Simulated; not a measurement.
## KBr (Fm-3m): K_i (8-fold void), q = 0

One charge state (0) of a self-interstitial in KBr (Fm-3m), run in a cell of 54 host atoms with 1 K put in.

Calculated with an electronic-structure code; plane-wave PAW DFT, PBEsol; relaxation and single points of a defect supercell.

### 1. The structure

The cell holds 55 atoms: 28 K and 27 Br. Cell: a = 13.895 Å, b = 13.895 Å, c = 13.895 Å, α = 60.0°, β = 60.0°, γ = 60.0°. It derives from KBr (space group Fm-3m). Nearest the centre at fractional (0.083, 0.750, 0.750): K55 at 0.00 Å, Br54 at 2.84 Å, K17 at 2.84 Å, K13 at 2.84 Å, Br12 at 2.84 Å, K5 at 2.84 Å, Br16 at 2.84 Å, K35 at 2.84 Å.

Screening for the image-charge correction: ε∞ = 2.62, ε0 = 5.31, from a response run on this crystal (DFPT, PBEsol) at that run's own cell.

The cell's shortest repeat is 13.9 Å.

Spin is on, and the cell's moment is fixed at 1 μB.

### 2. Relaxation, PBEsol

Random displacements of about 0.05 Å break the site symmetry at the start, so that the relaxation can reach a distorted minimum if there is one. Forces are taken at one point at (¼, ¼, ¼). The electron count is odd, so at least one spin is unpaired; this run locks the moment at 1 μB.

Contents of q0_M1.relax/input.yaml:

```yaml
crystal:
  lattice:
    - [0.0, 9.82489774, 9.82489774]
    - [9.82489774, 0.0, 9.82489774]
    - [9.82489774, 9.82489774, 0.0]
  atoms:
    - { symbol: K, position: [0.0, 0.0, 0.0] }
    - { symbol: Br, position: [0.16666667, 0.16666667, 0.16666667] }
    - { symbol: K, position: [0.0, 0.0, 0.33333333] }
    - { symbol: Br, position: [0.16666667, 0.16666667, 0.5] }
    - { symbol: K, position: [0.0, 0.0, 0.66666667] }
    - { symbol: Br, position: [0.16666667, 0.16666667, 0.83333333] }
    - { symbol: K, position: [0.0, 0.33333333, 0.0] }
    - { symbol: Br, position: [0.16666667, 0.5, 0.16666667] }
    - { symbol: K, position: [0.0, 0.33333333, 0.33333333] }
    - { symbol: Br, position: [0.16666667, 0.5, 0.5] }
    - { symbol: K, position: [0.0, 0.33333333, 0.66666667] }
    - { symbol: Br, position: [0.16666667, 0.5, 0.83333333] }
    - { symbol: K, position: [0.0, 0.66666667, 0.0] }
    - { symbol: Br, position: [0.16666667, 0.83333333, 0.16666667] }
    - { symbol: K, position: [0.0, 0.66666667, 0.33333333] }
    - { symbol: Br, position: [0.16666667, 0.83333333, 0.5] }
    - { symbol: K, position: [0.0, 0.66666667, 0.66666667] }
    - { symbol: Br, position: [0.16666667, 0.83333333, 0.83333333] }
    - { symbol: K, position: [0.33333333, 0.0, 0.0] }
    - { symbol: Br, position: [0.5, 0.16666667, 0.16666667] }
    - { symbol: K, position: [0.33333333, 0.0, 0.33333333] }
    - { symbol: Br, position: [0.5, 0.16666667, 0.5] }
    - { symbol: K, position: [0.33333333, 0.0, 0.66666667] }
    - { symbol: Br, position: [0.5, 0.16666667, 0.83333333] }
    - { symbol: K, position: [0.33333333, 0.33333333, 0.0] }
    - { symbol: Br, position: [0.5, 0.5, 0.16666667] }
    - { symbol: K, position: [0.33333333, 0.33333333, 0.33333333] }
    - { symbol: Br, position: [0.5, 0.5, 0.5] }
    - { symbol: K, position: [0.33333333, 0.33333333, 0.66666667] }
    - { symbol: Br, position: [0.5, 0.5, 0.83333333] }
    - { symbol: K, position: [0.33333333, 0.66666667, 0.0] }
    - { symbol: Br, position: [0.5, 0.83333333, 0.16666667] }
    - { symbol: K, position: [0.33333333, 0.66666667, 0.33333333] }
    - { symbol: Br, position: [0.5, 0.83333333, 0.5] }
    - { symbol: K, position: [0.33333333, 0.66666667, 0.66666667] }
    - { symbol: Br, position: [0.5, 0.83333333, 0.83333333] }
    - { symbol: K, position: [0.66666667, 0.0, 0.0] }
    - { symbol: Br, position: [0.83333333, 0.16666667, 0.16666667] }
    - { symbol: K, position: [0.66666667, 0.0, 0.33333333] }
    - { symbol: Br, position: [0.83333333, 0.16666667, 0.5] }
    - { symbol: K, position: [0.66666667, 0.0, 0.66666667] }
    - { symbol: Br, position: [0.83333333, 0.16666667, 0.83333333] }
    - { symbol: K, position: [0.66666667, 0.33333333, 0.0] }
    - { symbol: Br, position: [0.83333333, 0.5, 0.16666667] }
    - { symbol: K, position: [0.66666667, 0.33333333, 0.33333333] }
    - { symbol: Br, position: [0.83333333, 0.5, 0.5] }
    - { symbol: K, position: [0.66666667, 0.33333333, 0.66666667] }
    - { symbol: Br, position: [0.83333333, 0.5, 0.83333333] }
    - { symbol: K, position: [0.66666667, 0.66666667, 0.0] }
    - { symbol: Br, position: [0.83333333, 0.83333333, 0.16666667] }
    - { symbol: K, position: [0.66666667, 0.66666667, 0.33333333] }
    - { symbol: Br, position: [0.83333333, 0.83333333, 0.5] }
    - { symbol: K, position: [0.66666667, 0.66666667, 0.66666667] }
    - { symbol: Br, position: [0.83333333, 0.83333333, 0.83333333] }
    - { symbol: K, position: [0.083333, 0.75, 0.75] }
  host:
    repeats: [3, 3, 3]
    atoms:
      - { symbol: K, position: [0.0, 0.0, 0.0] }
      - { symbol: Br, position: [0.5, 0.5, 0.5] }
basis:
  ecutwfc: 420
  xc_grid: 2
hamiltonian:
  xc: pbesol
  pseudopotentials: { kind: paw, paw: { folder: soft_1 }, xc_functional: pbe }
kpoints:
  mp_grid: { grid: [1, 1, 1], shift: [0.25, 0.25, 0.25] }
magnetization:
  spin_polarized: true
  initial_magnetization: 1
  spin_locking: { lock_magnetization: hard }
scf:
  occupations: { method: fixed }
  max_iter: 80
output:
  forces: true
  charged_corrections:
    epsilon: 2.62
    static_epsilon: 5.31
    defect_position: [0.083333, 0.75, 0.75]
relax:
  f_tol: 0.02
  max_steps: 80
  random_displacement: { amplitude: 0.05, seed: 922 }
checkpoint:
  write: "../q0_M1.relax.run"
  compress: false
  write_wavefunctions: true
  write_every: 100000
```

On the command line:

```sh
dft run input.yaml --threads 8 --pin off --max-ram 15073MiB --backend cpu --events-out ev --progress --plain --runs-dir out
```

Numbers of over 12 decimals in the logs are rounded to 6 here.

The log of the run:

```text
[... repeated set-up lines and file paths are left out, and long positions are rounded to six places ...]
Engine: dft, x86_64-unknown-linux-gnu
Pseudopotentials: kind: paw
Pseudopotential: K, paw, valence charge 9, recommended cutoff 420 eV (normal), soft_1/K.paw
Pseudopotential: Br, paw, valence charge 7, recommended cutoff 420 eV (normal), soft_1/Br.paw
Functional definition: PBEsol
  exchange = pbesol_x
  correlation = pbesol_c
Crystal: 55 atoms, lattice volume = 1896.768 Å³
Basis set: ecut = 420 eV, 37117 PW (Γ), exchange–correlation on 192×192×192 points (8 copies of the dense FFT grid, shifted against one another)
Bands: 276, of which v1, the nominal top of the filled ones, is band 221 counted from 1 (220 counted from 0)
Symmetry: 1 space group operations
k-points: 1
Non-local potential: K, projectors of the file, l = 0: 3, l = 1: 2, l = 2: 2
Non-local potential: Br, projectors of the file, l = 0: 2, l = 1: 2, l = 2: 2
PAW form: soft (Blöchl's): semilocal exchange-correlation on the pseudo side does not see the compensation charge
PAW frozen core: K, regenerated for the run's functional, and the local potential with it (the file was generated under x = pbe(κ = 0.804, μ = 0.219515), c = pbe(β = 0.066725))
PAW frozen core: Br, regenerated for the run's functional, and the local potential with it (the file was generated under x = pbe(κ = 0.804, μ = 0.219515), c = pbe(β = 0.066725))
PAW one-centre angular grid: K, 110 points (default); XC on 64 Gauss nodes
PAW one-centre angular grid: Br, 110 points (default); XC on 64 Gauss nodes
Initial density: superposition of atomic densities (chi_scale 0.1, normalization cell, long waves kept (reshape's long-wave potential 0.21 eV rms))
Starting moments: Σ|m| = 1 μB on 55 of 55 sites
Initial wavefunctions: pseudopotential atomic-orbital guess
Functional: x = pbesol(κ = 0.804, μ = 0.123457), c = pbesol(β = 0.046)
SCF iter   1: F=—  HF=-116445.664369 eV  |F-HF|=—  |Δ(HF+E_count)|=         —  Δρ=1.92e-2 (↑1.92e-2 ↓1.89e-2)  dr2=5.72e1  dr2_m=6.87e-2  M=1.000 μB ∫|m|=1.027 μB  β_m=0.30  ethr=3.10e-3  ⟨swp⟩=7.0  Hψ=1646  notcnv=0  defer=106
preconditioner: auto → Resta (q_TF=auto, 2.139 Å⁻¹)  ε∞=3.8  [insulator: Δε(μ)=0.049 eV  Ē_g=6.519 eV  n_scr=330 (ndim 8)  ℏωp=10.9 eV  f_vac=0.000  ε∞_Penn≈3.8]
spin=Collinear: Resta preconditioning applied to the charge; magnetization (m = ρ↑ − ρ↓) channel mixes plain (no charge-response kernel on spin).
SCF iter   2: F=—  HF=-116432.638444 eV  |F-HF|=—  |Δ(HF+E_count)|=    1.30e1  Δρ=1.11e-2 (↑1.06e-2 ↓1.11e-2)  dr2=1.84e1  dr2_m=8.10e-3  M=1.000 μB ∫|m|=1.005 μB  β_m=0.49  ethr=3.10e-3  ⟨swp⟩=5.0  Hψ=1008  notcnv=0  defer=105
SCF iter   3: F=—  HF=-116425.304619 eV  |F-HF|=—  |Δ(HF+E_count)|=    7.33e0  Δρ=3.16e-3 (↑3.16e-3 ↓3.12e-3)  dr2=1.63e0  dr2_m=2.21e-3  M=1.000 μB ∫|m|=1.023 μB  β_m=0.57  ethr=3.10e-3  ⟨swp⟩=3.5  Hψ=902  notcnv=0  defer=105
SCF iter   4: F=—  HF=-116424.862584 eV  |F-HF|=—  |Δ(HF+E_count)|=   4.42e-1  Δρ=1.80e-3 (↑1.80e-3 ↓1.74e-3)  dr2=3.41e-1  dr2_m=1.14e-3  M=1.000 μB ∫|m|=1.044 μB  β_m=0.78  ethr=3.70e-4  ⟨swp⟩=6.0  Hψ=979  notcnv=0  defer=107
SCF iter   5: F=—  HF=-116424.882111 eV  |F-HF|=—  |Δ(HF+E_count)|=   1.95e-2  Δρ=2.86e-4 (↑2.86e-4 ↓2.77e-4)  dr2=8.41e-3  dr2_m=2.24e-5  M=1.000 μB ∫|m|=1.051 μB  β_m=0.89  ethr=7.72e-5  ⟨swp⟩=6.0  Hψ=949  notcnv=0  defer=107
SCF iter   6: F=—  HF=-116424.893059 eV  |F-HF|=—  |Δ(HF+E_count)|=   1.09e-2  Δρ=7.24e-5 (↑7.24e-5 ↓7.08e-5)  dr2=4.88e-4  dr2_m=1.61e-6  M=1.000 μB ∫|m|=1.051 μB  β_m=0.95  ethr=1.91e-6  ⟨swp⟩=3.0  Hψ=1001  notcnv=0  defer=107
SCF iter   7: F=—  HF=-116424.894059 eV  |F-HF|=—  |Δ(HF+E_count)|=   1.00e-3  Δρ=1.83e-5 (↑1.83e-5 ↓1.76e-5)  dr2=2.92e-5  dr2_m=1.90e-7  M=1.000 μB ∫|m|=1.051 μB  β_m=0.97  ethr=1.11e-7  ⟨swp⟩=2.0  Hψ=837  notcnv=0  defer=107
SCF iter   8: F=-116424.894127 eV  HF=-116424.894125 eV  |F-HF|=1.75e-6  |Δ(HF+E_count)|=   6.57e-5  Δρ=4.89e-6 (↑4.89e-6 ↓4.35e-6)  dr2=1.88e-6  dr2_m=3.04e-8  M=1.000 μB ∫|m|=1.051 μB  ethr=2.27e-9  ⟨swp⟩=5.5  Hψ=1680  notcnv=0
SCF 1 converged in 8 iterations: F = -116424.894127 eV  dr2 = 1.88e-6
  greatest PAW one-centre occupation: 0.987 electrons in one spin orbital (limit 2), on the K atom at site 54 (counted from 0), in its partial waves of l = 0
relax step   1: F+E_penalty+E_count = -116424.89412657 eV  Δ(F+E_penalty+E_count) = +0.000e0 eV  max|allowed force component| = 8.016e-1 eV/Å  Δτ_max = 0.0000 Å  (8 SCF iters, dr2 threshold 1.00e-5 eV, accepted)
[... the SCF cycles and remarks between the steps are left out from here to the last step ...]
relax step   2: F+E_penalty+E_count = -116425.76043467 eV  Δ(F+E_penalty+E_count) = -8.663e-1 eV  max|allowed force component| = 3.619e-1 eV/Å  Δτ_max = 0.1968 Å  (5 SCF iters, dr2 threshold 4.02e-5 eV, accepted)
relax step   3: F+E_penalty+E_count = -116426.05255292 eV  Δ(F+E_penalty+E_count) = -2.921e-1 eV  max|allowed force component| = 8.803e-2 eV/Å  Δτ_max = 0.1948 Å  (6 SCF iters, dr2 threshold 8.18e-6 eV, accepted)
relax step   4: F+E_penalty+E_count = -116426.07999831 eV  Δ(F+E_penalty+E_count) = -2.745e-2 eV  max|allowed force component| = 1.032e-2 eV/Å  Δτ_max = 0.0718 Å  (6 SCF iters, dr2 threshold 4.84e-7 eV, accepted)
iter 1 solved again at ethr=3.12e-11 eV; its pass at ethr=3.10e-3 eV (dr2=1.38e-7 eV) is discarded
SCF iter   1: F=—  HF=-116426.079998 eV  |F-HF|=—  |Δ(HF+E_count)|=         —  Δρ=9.93e-7 (↑9.93e-7 ↓9.82e-7)  dr2=1.37e-7  dr2_m=2.50e-10  M=1.000 μB ∫|m|=1.051 μB  β_m=0.30  ethr=3.12e-11  ⟨swp⟩=1.0  Hψ=1346  notcnv=0  defer=105
SCF iter   2: F=-116426.079998 eV  HF=-116426.079998 eV  |F-HF|=5.36e-8  |Δ(HF+E_count)|=   2.97e-8  Δρ=7.27e-7 (↑7.27e-7 ↓7.16e-7)  dr2=7.96e-8  dr2_m=1.31e-10  M=1.000 μB ∫|m|=1.051 μB  ethr=2.27e-11  ⟨swp⟩=1.0  Hψ=1017  notcnv=0
SCF 5 converged in 2 iterations: F = -116426.079998 eV  dr2 = 7.96e-8
relax step   5: F+E_penalty+E_count = -116426.07999833 eV  Δ(F+E_penalty+E_count) = -2.095e-8 eV  max|allowed force component| = 1.032e-2 eV/Å  Δτ_max = 0.0000 Å  (2 SCF iters, accepted)
NSCF: frozen V_eff on 1 k-points
the band table was solved once a step of the walk had ended and its energy, with any forces and stress, was formed, with the checks that follow a solve (2735 applications of the Hamiltonian). They found nothing against the state; [...]
SCF converged after 2 iterations
Magnetization: 1.0000 μB (221.0000 up, 220.0000 down)
Absolute magnetization: 1.0547 μB (∫|ρ↑−ρ↓|, with the PAW one-centre terms)
Spin contamination: 0.0004 ħ² per cell (⟨S²⟩ above its minimum at these occupations)
Per-site moments (μB) at R_I (Å): [(0.00466016, 1.331884), (0.00131934, 1.344278), (0.00470497, 1.331299), [... 52 left out ...]
Free energy (F): -116426.079998 eV
Harris-Foulkes:  -116426.079998 eV  (|F-HF|=5.36e-8)
Internal energy: -116426.079998 eV  (E = F + TS)
E sigma→0 (E₀):  -116426.079998 eV
Fermi energy:    5.706260 (↑ 5.706260, ↓ 1.268217) eV
--- Per-component energies (eV) ---
  E_band       = -3598.364110
  E_kinetic    = 10711.351102
  E_local      = -22372.498445  (includes V_loc(G=0)·N_el)
  E_nonlocal   = 1783.785515
  E_hartree    = 7414.482069
  E_xc         = -9028.437150
  E_vxc        = -7568.126418  (∫ρ·V_xc dr)
  E_paw        = -82598.881599  (= ΣΔE_a)
  E_vpaw       = -981.841956  (= ΣTr[D̂ρ^β])
  E_aug_tail   = -0.000153  (compensation charges beyond the density's cutoff)
  E_ewald      = -22341.393439
  E_core_change = 5.512102  (= ΣΔE_core)
  E_smearing   = -0.000000  (= −TS)
  E_closure    = -0.000000  (closes the sum)
  Σ components = -116426.079998   (vs F -116426.079998, Δ=0.00e0)
--- Forces (eV/Å), atoms counted from 1 ---
  atom   1  K      0.00018972     0.00091308     0.00049398
  atom   2  Br    -0.00054919    -0.00085918     0.00022689
  [... 2 atoms left out ...]
  atom   5  K      0.01032365    -0.00798823     0.00862281
  [... 6 atoms left out ...]
  atom  12  Br     0.00004909    -0.00310709     0.00336751
  atom  13  K      0.00775644     0.00613836    -0.00593781
  [... 2 atoms left out ...]
  atom  16  Br     0.00069137     0.00050839    -0.00130928
  atom  17  K     -0.00835125    -0.00627738    -0.00847954
  atom  18  Br    -0.00068680    -0.00252800    -0.00369686
  [... 16 atoms left out ...]
  atom  35  K     -0.00856258     0.00812422     0.00659926
  [... 5 atoms left out ...]
  atom  41  K      0.00068917     0.00114233    -0.00071301
  [... 12 atoms left out ...]
  atom  54  Br    -0.00109800     0.00403295     0.00017855
  atom  55  K      0.00028045    -0.00232211     0.00218857
  max |Σ_I F_I| component: 1.67e-5 eV/Å
--- Band table (eV) ---
  k-point 0 ↑: bands = ["-27.0982", "-26.7200", "-26.7169", "-26.7135", [... 268 left out ...] "9.0634", "9.0661", "9.1565", "9.2636"]
  k-point 0 ↓: bands = ["-27.0935", "-26.7154", "-26.7124", "-26.7089", [... 268 left out ...] "9.1158", "9.1184", "9.2103", "9.3132"]
--- Relaxed structure (5 steps of the walk, 5 accepted, 0 SCFs on fresh bases) ---
  F+E_penalty+E_count = -116426.07999833 eV   max|allowed force component| = 1.032e-2 eV/Å
  atoms:
    - { symbol: K, position: [-0.001588, 0.002858, 0.002739] }
    - { symbol: Br, position: [0.166478, 0.166937, 0.167102] }
    [... 2 atoms left out ...]
    - { symbol: K, position: [-0.012527, 0.038475, 0.653336] }
    [... 6 atoms left out ...]
    - { symbol: Br, position: [0.170122, 0.488741, 0.837639] }
    - { symbol: K, position: [-0.012965, 0.653304, 0.039367] }
    [... 2 atoms left out ...]
    - { symbol: Br, position: [0.170083, 0.836890, 0.489830] }
    - { symbol: K, position: [-0.013066, 0.654286, 0.653674] }
    - { symbol: Br, position: [0.170906, 0.837066, 0.836688] }
    [... 16 atoms left out ...]
    - { symbol: K, position: [0.372288, 0.654078, 0.653770] }
    [... 5 atoms left out ...]
    - { symbol: K, position: [0.662588, 0.003290, 0.664594] }
    [... 12 atoms left out ...]
    - { symbol: Br, position: [0.822645, 0.837245, 0.836198] }
    - { symbol: K, position: [0.083524, 0.749466, 0.750870] }
```

Elapsed: 2.1 min, on 8 threads of Intel Xeon Platinum 8259CL at 2.50GHz (Skylake/Cascade Lake), shared host; peak memory 5.3 GiB; 15 min of CPU time.

Step by step:

```
step  energy less that of the first step (eV)  largest force component (eV/Å)
   1                                   0.0000                          0.8016
   2                                  -0.8663                          0.3619
   3                                  -1.1584                          0.0880
   4                                  -1.1859                          0.0103
   5                                  -1.1859                          0.0103
```

The atoms that moved most (Å, from the sites as typed, ahead of the random displacement):

```
atom      dx      dy      dz  length
 K13   0.255   0.259  -0.260   0.447
 K35  -0.251   0.256   0.257   0.441
 K17  -0.250  -0.256  -0.252   0.437
  K5   0.247  -0.255   0.253   0.436
Br12  -0.069   0.076  -0.078   0.129
Br18   0.069   0.074   0.077   0.127
Br54   0.066  -0.077  -0.068   0.122
Br16  -0.065  -0.067   0.067   0.115
```

The largest force component ends at 0.0103 eV/Å, within the tolerance of 0.02 eV/Å. The energy fell by 1.19 eV, counted from the randomly displaced start.

Neighbours of K55 at the end:

```
atom  distance (Å)
Br12         2.958
Br18         2.959
Br54         2.960
Br16         2.961
 K13         3.273
 K35         3.276
 K17         3.278
  K5         3.279
```

[end of part 1 of 2]

[Logs are printed without paths, hosts, clocks, repeated set-up lines and the standing remarks that a program may print on its own settings, such as how far it seeks lower states.]

[Hosts, paths, dates, database ids (printed as entryN), source tags and the programs' standing remarks are cut or masked in the printed files.]

[A defect's name tells the site on which it was built; relaxed atoms can leave that site.]

[For some hosts the program warned that the k-mesh of the response run may be too coarse for force constants and the static dielectric constant; such warnings are not shown here.]
